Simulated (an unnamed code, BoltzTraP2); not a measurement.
**BaC2: deformation potentials from strained cells**

Aim: how do the band edges of BaC2 move and split under small strains? The cell was relaxed beforehand at this level; its volume lies 7.0 % under that of the starting entry.

Main program and level: unnamed code; DFT PBEsol, scalar-relativistic, plane waves, PAW.

**1. The structure**

It takes space group R-3m (No. 166, trigonal). Conventional cell: a = 5.085 Å, b = 5.085 Å, c = 7.361 Å, α = 90.00°, β = 90.00°, γ = 120.00°. Ba has 14 C at 3.00 to 3.48 Å nearest. C has 4 C at 1.27 to 3.17 Å and 7 Ba at 3.00 to 3.48 Å nearest. Farther neighbours are not listed.

Structure file:

```cif
data_structure
_symmetry_space_group_name_H-M 'P 1'
_symmetry_Int_Tables_number 1
_cell_length_a 3.8261
_cell_length_b 3.8261
_cell_length_c 3.8261
_cell_angle_alpha 83.290
_cell_angle_beta 83.290
_cell_angle_gamma 83.290
_cell_volume 54.94
loop_
_atom_site_label
_atom_site_type_symbol
_atom_site_fract_x
_atom_site_fract_y
_atom_site_fract_z
_atom_site_occupancy
Ba1 Ba 0.00000 0.00000 0.00000 1
C2 C 0.58594 0.58594 0.58594 1
C3 C 0.41406 0.41406 0.41406 1
```

**2. Tighter thresholds**

The runs that follow take small differences, which need a base closer to rest than an ordinary relaxation gives.

input.yaml

```yaml
crystal:
  lattice:
    - [2.542510341, 1.4679190298, 2.4535676714]
    - [-2.542510341, 1.4679190298, 2.4535676714]
    - [0.0, -2.9358380595, 2.4535676714]
  atoms:
    - { symbol: Ba, position: [1.0, 0.0, 0.0] }
    - { symbol: C, position: [0.5859399432, 0.5859399432, 0.5859399432] }
    - { symbol: C, position: [0.4140600568, 0.4140600568, 0.4140600568] }
kpoints:
  mp_grid: { grid: [9, 9, 9] }
hamiltonian:
  xc: pbesol
scf:
  occupations: { method: fixed }
output:
  forces: true
  stress: true
  eigenvalues: true
relax:
  adjacent_minimum: "off"
  f_tol: 0.001
  max_steps: 60
  cell: { stress_tol: 0.01 }
```

Run with:

```
$ dft run input.yaml --threads 2 --pin off --max-ram 5120MiB --backend cpu --events-out ev --progress --plain --runs-dir out
```

Numbers of over 12 decimals in the logs are rounded to 6 here.

Output:

```text
Engine: dft, aarch64-unknown-linux-gnu
Pseudopotentials: kind: paw
Pseudopotential: Ba, paw, valence charge 10, recommended cutoff 420 eV (normal), Ba.paw
Pseudopotential: C, paw, valence charge 4, recommended cutoff 420 eV (normal), C.paw
Functional definition: PBEsol
  exchange = pbesol_x
  correlation = pbesol_c
Crystal: 3 atoms, lattice volume = 54.943 Å³
[...]
F+E_penalty+E_count = -6355.44157190 eV   max|allowed force component| = 4.306e-4 eV/Å   (the final SCF, on the basis selected at the relaxed cell)
  cell:  # Å, volume = 54.9150 Å³
    - [2.541696, 1.467449, 2.453881]
    - [-2.541696, 1.467449, 2.453881]
    - [0, -2.934897, 2.453881]
  atoms:
    - { symbol: Ba, position: [1.0, 5.551115123125783e-17, 0.0] }
    - { symbol: C, position: [0.585928, 0.585928, 0.585928] }
    - { symbol: C, position: [0.414072, 0.414072, 0.414072] }
[key lines of the parts left out:]
SCF converged after 7 iterations
Free energy (F): -6355.441572 eV
Fermi energy:    7.574382 eV
P = ⅓ Tr σ = -0.0011 GPa (-0.011 kbar)
```

It took 7.7 s on 2 threads of Arm Neoverse V2, shared host; peak memory 0.36 GiB; 15 s of CPU time.

Little changed from the start: no atom moved by 0.005 Å and no cell edge by 0.1 %.

This step gave:

| Property | Result |
| --- | --- |
| free energy | -6355.4416 eV |
| pressure | -0.001080 GPa |
| energy per atom | -2118.4805 eV |
| volume per atom | 18.31 Å³ |
| VBM k | 0.4444, 0.4444, -0.4444 |
| CBM k | 0, 0, 0 |
| gap on the ground-state mesh | 1.216 eV |
| direct gap on the ground-state mesh | 2.038 eV |

**3. Curvature at the band edges**

The curvature is taken from levels at small steps around each extremum, in 13 directions and at two step lengths.

input.yaml

```yaml
crystal:
  lattice:
    - [2.5416956291, 1.4674486557, 2.4538814768]
    - [-2.5416956291, 1.4674486557, 2.4538814768]
    - [0.0, -2.9348973113, 2.4538814769]
  atoms:
    - { symbol: Ba, position: [1.0, 0.0, 0.0] }
    - { symbol: C, position: [0.5859284659, 0.5859284659, 0.5859284659] }
    - { symbol: C, position: [0.4140715341, 0.4140715341, 0.4140715341] }
kpoints:
  mp_grid: { grid: [9, 9, 9] }
hamiltonian:
  xc: pbesol
scf:
  occupations: { method: gaussian, width: 0.01 }
  n_extra_bands: 9
output:
  eigenvalues: true
  eigenstates:
    kpoints:
      - [0.0, 0.0, 0.0]
      - [0.003236187, -0.003236187, 0.0]
      - [0.001868414, 0.001868414, -0.003736827]
      - [0.003124379, 0.003124379, 0.003124379]
      - [0.003609498, -0.000967162, -0.002642336]
      - [0.000967162, -0.003609498, 0.002642336]
      - [0.0044976, -7.9061e-05, 0.00220927]
      - [7.9061e-05, -0.0044976, -0.00220927]
      [... 98 more points cut here ...]
checkpoint:
  read: start.run
  write: ck
  compress: false
  write_wavefunctions: false
  write_every: 100000
```

Output:

```text
Warning: checkpoint.read: basis.xc_grid differs: saved 2, current 1 (points along each axis for each point of the dense box; where the key is left out runs that use forces, runs that use the stress, dielectric runs by a finite field, finite-displacement phonons, runs of phonons.displacement_patterns under a GGA or a meta-GGA, phonons by method: dfpt, dielectric runs by the response, runs on support functions, runs on [...]
[...]
--- Band table (eV; the first three rows and the last of 85) ---
  k-point 0: bands = [... 5 lower, 5.1037, 5.4408, 6.7522, 6.7522, 8.7903, 8.7903, 12.8665, 12.8665, ... 5 higher]
  k-point 1: bands = [... 5 lower, 4.7380, 5.6037, 6.6723, 6.7231, 8.9045, 9.2572, 12.7691, 13.0168, ... 5 higher]
  k-point 2: bands = [... 5 lower, 4.1479, 5.7021, 6.4759, 6.7474, 9.2343, 10.3719, 12.4915, 13.3678, ... 5 higher]
  k-point 84: bands = [... 5 lower, 2.6300, 4.4204, 4.5037, 7.5744, 13.5442, 14.0523, 14.7141, 15.1061, ... 5 higher]
[key lines of the parts left out:]
SCF converged after 7 iterations
Free energy (F): -6355.441593 eV
Fermi energy:    8.182412 eV
```

It took 4.1 s on 2 threads; peak memory 0.35 GiB.

Numbers from this step:

```
gap                             : 1.182 eV
least direct gap at the extrema : 2.038 eV
```

Principal masses from central differences at 0.008 and 0.03 1/Å; none where several bands meet, where no mass tensor could be fitted or where the gap at the point is too small for a parabola. Band extrema:

| band | point | k1 | k2 | k3 | valleys in the zone | degeneracy | E - E_VBM (eV) | direct gap there (eV) | m1 (m_e) | m2 (m_e) | m3 (m_e) | DOS mass of one valley (m_e) | conductivity mass (m_e) | non-parabolicity (1/eV) |
| --- | --- | --- | --- | --- | --- | --- | --- | --- | --- | --- | --- | --- | --- | --- |
| conduction | Γ | 0 | 0 | 0 | 1 | 2 | 1.182 | 2.038 | - | - | - | - | - | - |
| valence | T | -0.5 | -0.5 | -0.5 | 1 | 1 | 0 | 6.6 | 0.479 | 5.36 | 5.37 | 2.4 | 1.22 | - |

The refined gap is 1.182 eV, 34 meV under the value on the ground-state mesh, which misses an extremum. Spin–orbit coupling is left out, and with these heavy atoms it can move the edges and change the masses.

**4. Strained cell: uniform, +0.5 %**

Uniform scaling of the cell gives the volume potentials and the stiffness against it.

The cell differs from the one that the last finished run ended in (a 3.826 → 3.845 Å, b 3.826 → 3.845 Å, c 3.826 → 3.845 Å).

input.yaml

```yaml
crystal:
  lattice:
    - [2.5544041072, 1.474785899, 2.4661508842]
    - [-2.5544041072, 1.474785899, 2.4661508842]
    - [0.0, -2.9495717979, 2.4661508843]
  atoms:
    - { symbol: Ba, position: [1.0, 0.0, 0.0] }
    - { symbol: C, position: [0.5859284659, 0.5859284659, 0.5859284659] }
    - { symbol: C, position: [0.4140715341, 0.4140715341, 0.4140715341] }
kpoints:
  mp_grid: { grid: [6, 6, 6] }
hamiltonian:
  xc: pbesol
scf:
  occupations: { method: gaussian, width: 0.01 }
  n_extra_bands: 7
output:
  forces: true
  stress: true
  eigenvalues: true
  eigenstates: { kpoints: [[0.0, 0.0, 0.0], [0.5, 0.5, 0.5]] }
  write_potential: true
  volumetric_format: npy
relax:
  adjacent_minimum: "off"
  f_tol: 0.002
  max_steps: 30
```

Output:

```text
[...]
k-point 31: bands = [... 5 lower, 2.4140, 4.2268, 4.2268, 7.4367, 13.9953, 13.9953, 14.8843, 14.8843, ... 3 higher]
--- Relaxed structure (4 steps of the walk, 4 accepted, 0 SCFs on fresh bases) ---
  F+E_penalty+E_count = -6355.43942255 eV   max|allowed force component| = 1.028e-3 eV/Å
  atoms:
    - { symbol: Ba, position: [1.0, 5.551115123125783e-17, -5.551115123125783e-17] }
    - { symbol: C, position: [0.585543, 0.585543, 0.585543] }
    - { symbol: C, position: [0.414457, 0.414457, 0.414457] }
[key lines of the parts left out:]
SCF converged after 6 iterations
Free energy (F): -6355.439423 eV
Fermi energy:    8.050309 eV
P = ⅓ Tr σ = -0.7859 GPa (-7.859 kbar)
```

The job ended after 3.6 s (2 threads; peak memory 0.33 GiB).

Relaxation path:

| step | energy less that of the first step (eV) | largest force component (eV/Å) |
| --- | --- | --- |
| 1 | 0.0000 | 0.4087 |
| 2 | -0.0011 | 0.0741 |
| 3 | -0.0012 | 0.0010 |
| 4 | -0.0012 | 0.0010 |

Forces are held to the 12 operations that the run works with; a distortion that breaks them can't arise in this run.

From the run's Fermi level; bands 1 to 9 are filled. Levels at the listed points:

| k1 | k2 | k3 | band 7 (eV) | band 8 (eV) | band 9 (eV) | band 10 (eV) | band 11 (eV) | band 12 (eV) |
| --- | --- | --- | --- | --- | --- | --- | --- | --- |
| 0 | 0 | 0 | -2.763 | -1.471 | -1.471 | 0.6137 | 0.6137 | 4.621 |
| 0.5 | 0.5 | 0.5 | -3.824 | -3.824 | -0.6136 | 5.945 | 5.945 | 6.834 |

The pressure is -0.79 GPa.

**5. Strained cell: uniform, -0.5 %**

The same strain reversed: the difference of the two runs gives the linear term.

The cell differs from the one that the last finished run ended in (a 3.845 → 3.806 Å, b 3.845 → 3.806 Å, c 3.845 → 3.806 Å).

Changes to input.yaml since step 4:

```diff
@@ -2,5 +2,5 @@
   lattice:
-    - [2.5544041072, 1.474785899, 2.4661508842]
-    - [-2.5544041072, 1.474785899, 2.4661508842]
-    - [0.0, -2.9495717979, 2.4661508843]
+    - [2.528987151, 1.4601114124, 2.4416120695]
+    - [-2.528987151, 1.4601114124, 2.4416120695]
+    - [0.0, -2.9202228247, 2.4416120695]
   atoms:
```

Output:

```text
[...]
Crystal: 3 atoms, lattice volume = 54.095 Å³
Basis set: ecut = 420 eV, 1071 PW (Γ), exchange–correlation on 54×54×54 points (8 copies of the dense FFT grid, shifted against one another)
Bands: 16, of which v1, the nominal top of the filled ones, is band 9 counted from 1 (8 counted from 0)
Symmetry: 12 space group operations
[...]
k-point 31: bands = [... 5 lower, 2.6296, 4.4442, 4.4442, 7.7847, 14.4256, 14.4256, 15.4319, 15.4319, ... 3 higher]
--- Relaxed structure (4 steps of the walk, 4 accepted, 0 SCFs on fresh bases) ---
  F+E_penalty+E_count = -6355.43925353 eV   max|allowed force component| = 8.000e-4 eV/Å
  atoms:
    - { symbol: Ba, position: [1.0, 0.0, 0.0] }
    - { symbol: C, position: [0.586311, 0.586311, 0.586311] }
    - { symbol: C, position: [0.413689, 0.413689, 0.413689] }
[key lines of the parts left out:]
SCF converged after 6 iterations
Free energy (F): -6355.439254 eV
Fermi energy:    8.351684 eV
P = ⅓ Tr σ = 0.8509 GPa (8.509 kbar)
```

It took 3.7 s on 2 threads; peak memory 0.32 GiB; 6.9 s of CPU time.

Step by step:

| step | energy less that of the first step (eV) | largest force component (eV/Å) |
| --- | --- | --- |
| 1 | 0.0000 | 0.4216 |
| 2 | -0.0011 | 0.0701 |
| 3 | -0.0012 | 0.0008 |
| 4 | -0.0012 | 0.0008 |

Forces are held to the 12 operations that the run works with; a distortion that breaks them can't arise in this run.

From the run's Fermi level; bands 1 to 9 are filled. Levels at the listed points:

| k1 | k2 | k3 | band 7 (eV) | band 8 (eV) | band 9 (eV) | band 10 (eV) | band 11 (eV) | band 12 (eV) |
| --- | --- | --- | --- | --- | --- | --- | --- | --- |
| 0 | 0 | 0 | -2.753 | -1.422 | -1.422 | 0.5671 | 0.5671 | 4.713 |
| 0.5 | 0.5 | 0.5 | -3.908 | -3.908 | -0.567 | 6.074 | 6.074 | 7.08 |

The pressure is 0.85 GPa.

**6. Strained cell: along x, +0.5 %**

A stretch along x gives the potentials and stresses for that axis.

The cell differs from the one that the last finished run ended in (a 3.806 → 3.834 Å, b 3.806 → 3.834 Å, c 3.806 → 3.826 Å, γ 83.3 → 83.6°).

Changes to input.yaml since step 5:

```diff
@@ -2,5 +2,5 @@
   lattice:
-    - [2.528987151, 1.4601114124, 2.4416120695]
-    - [-2.528987151, 1.4601114124, 2.4416120695]
-    - [0.0, -2.9202228247, 2.4416120695]
+    - [2.5544041072, 1.4674486557, 2.4538814768]
+    - [-2.5544041072, 1.4674486557, 2.4538814768]
+    - [0.0, -2.9348973113, 2.4538814769]
   atoms:
```

Output:

```text
[...]
Crystal: 3 atoms, lattice volume = 55.190 Å³
Basis set: ecut = 420 eV, 1083 PW (Γ), exchange–correlation on 54×54×54 points (8 copies of the dense FFT grid, shifted against one another)
Bands: 16, of which v1, the nominal top of the filled ones, is band 9 counted from 1 (8 counted from 0)
Symmetry: 4 space group operations
[...]
k-point 67: bands = [... 5 lower, 2.4858, 4.2987, 4.2991, 7.5523, 14.1180, 14.1402, 15.0245, 15.0789, ... 3 higher]
--- Relaxed structure (3 steps of the walk, 2 accepted, 0 SCFs on fresh bases) ---
  F+E_penalty+E_count = -6355.44106235 eV   max|allowed force component| = 1.842e-3 eV/Å
  atoms:
    - { symbol: Ba, position: [1.0, 1.1102230246251565e-16, 5.551115123125783e-17] }
    - { symbol: C, position: [0.586022, 0.586022, 0.585761] }
    - { symbol: C, position: [0.413978, 0.413978, 0.414239] }
[key lines of the parts left out:]
SCF converged after 6 iterations
Free energy (F): -6355.441062 eV
Fermi energy:    8.146156 eV
P = ⅓ Tr σ = -0.2388 GPa (-2.388 kbar)
```

Run time: 5.7 s. Hardware: 2 threads; peak memory 0.35 GiB.

No atom moved by 0.005 Å in the relaxation.

From the run's Fermi level; bands 1 to 9 are filled. Levels at the listed points:

| k1 | k2 | k3 | band 7 (eV) | band 8 (eV) | band 9 (eV) | band 10 (eV) | band 11 (eV) | band 12 (eV) |
| --- | --- | --- | --- | --- | --- | --- | --- | --- |
| 0 | 0 | 0 | -2.757 | -1.458 | -1.445 | 0.5939 | 0.6028 | 4.668 |
| 0.5 | 0.5 | 0.5 | -3.848 | -3.847 | -0.5939 | 5.972 | 5.994 | 6.878 |

**7. Strained cell: along x, -0.5 %**

The same strain reversed: the difference of the two runs gives the linear term.

The cell differs from the one that the last finished run ended in (a 3.834 → 3.817 Å, b 3.834 → 3.817 Å, γ 83.6 → 83.0°).

Changes to input.yaml since step 6:

```diff
@@ -2,4 +2,4 @@
   lattice:
-    - [2.5544041072, 1.4674486557, 2.4538814768]
-    - [-2.5544041072, 1.4674486557, 2.4538814768]
+    - [2.528987151, 1.4674486557, 2.4538814768]
+    - [-2.528987151, 1.4674486557, 2.4538814768]
     - [0.0, -2.9348973113, 2.4538814769]
```

Output:

```text
[...]
Crystal: 3 atoms, lattice volume = 54.640 Å³
Basis set: ecut = 420 eV, 1079 PW (Γ), exchange–correlation on 54×54×54 points (8 copies of the dense FFT grid, shifted against one another)
Bands: 16, of which v1, the nominal top of the filled ones, is band 9 counted from 1 (8 counted from 0)
Symmetry: 4 space group operations
[...]
k-point 67: bands = [... 5 lower, 2.5560, 4.3701, 4.3707, 7.6650, 14.2766, 14.2991, 15.2295, 15.2799, ... 3 higher]
--- Relaxed structure (4 steps of the walk, 3 accepted, 0 SCFs on fresh bases) ---
  F+E_penalty+E_count = -6355.44107345 eV   max|allowed force component| = 2.635e-4 eV/Å
  atoms:
    - { symbol: Ba, position: [1.0, 5.551115123125783e-17, -5.551115123125783e-17] }
    - { symbol: C, position: [0.585844, 0.585844, 0.586061] }
    - { symbol: C, position: [0.414156, 0.414156, 0.413939] }
[key lines of the parts left out:]
SCF converged after 6 iterations
Free energy (F): -6355.441073 eV
Fermi energy:    8.248675 eV
P = ⅓ Tr σ = 0.2555 GPa (2.555 kbar)
```

Run time: 7.4 s. Hardware: 2 threads; peak memory 0.35 GiB; 14 s of CPU time.

Hardly anything moved in the relaxation; the energy changed by under 0.2 meV an atom.

From the run's Fermi level; bands 1 to 9 are filled. Levels at the listed points:

| k1 | k2 | k3 | band 7 (eV) | band 8 (eV) | band 9 (eV) | band 10 (eV) | band 11 (eV) | band 12 (eV) |
| --- | --- | --- | --- | --- | --- | --- | --- | --- |
| 0 | 0 | 0 | -2.756 | -1.444 | -1.432 | 0.5837 | 0.5925 | 4.658 |
| 0.5 | 0.5 | 0.5 | -3.879 | -3.878 | -0.5837 | 6.028 | 6.05 | 6.981 |

**8. Strained cell: along z, +0.5 %**

A stretch along z gives the potentials and stresses for that axis.

The cell differs from the one that the last finished run ended in (a 3.817 → 3.833 Å, b 3.817 → 3.833 Å, c 3.826 → 3.833 Å).

Changes to input.yaml since step 7:

```diff
@@ -2,5 +2,5 @@
   lattice:
-    - [2.528987151, 1.4674486557, 2.4538814768]
-    - [-2.528987151, 1.4674486557, 2.4538814768]
-    - [0.0, -2.9348973113, 2.4538814769]
+    - [2.5416956291, 1.4674486557, 2.4661508842]
+    - [-2.5416956291, 1.4674486557, 2.4661508842]
+    - [0.0, -2.9348973113, 2.4661508843]
   atoms:
```

Output:

```text
[...]
Crystal: 3 atoms, lattice volume = 55.190 Å³
Basis set: ecut = 420 eV, 1095 PW (Γ), exchange–correlation on 54×54×54 points (8 copies of the dense FFT grid, shifted against one another)
Bands: 16, of which v1, the nominal top of the filled ones, is band 9 counted from 1 (8 counted from 0)
Symmetry: 12 space group operations
[...]
k-point 31: bands = [... 5 lower, 2.4834, 4.2974, 4.2974, 7.5480, 14.1525, 14.1525, 15.0629, 15.0886, ... 3 higher]
--- Relaxed structure (4 steps of the walk, 4 accepted, 0 SCFs on fresh bases) ---
  F+E_penalty+E_count = -6355.44086918 eV   max|allowed force component| = 1.127e-3 eV/Å
  atoms:
    - { symbol: Ba, position: [1.0, 0.0, -5.551115123125783e-17] }
    - { symbol: C, position: [0.585523, 0.585523, 0.585523] }
    - { symbol: C, position: [0.414477, 0.414477, 0.414477] }
[key lines of the parts left out:]
SCF converged after 6 iterations
Free energy (F): -6355.440869 eV
Fermi energy:    8.151756 eV
P = ⅓ Tr σ = -0.3102 GPa (-3.102 kbar)
```

Wall time 3.6 s (2 threads); peak memory 0.33 GiB.

[end of part 1 of 2]

[Launcher and loader lines and one remark on files are left out of these logs.]

[Logs are printed without paths, hosts, clocks, repeated set-up lines and the standing remarks that a program may print on its own settings, such as how far it seeks lower states.]

[Hosts, paths, dates, database ids (printed as entryN), source tags and the programs' standing remarks are cut or masked in the printed files.]
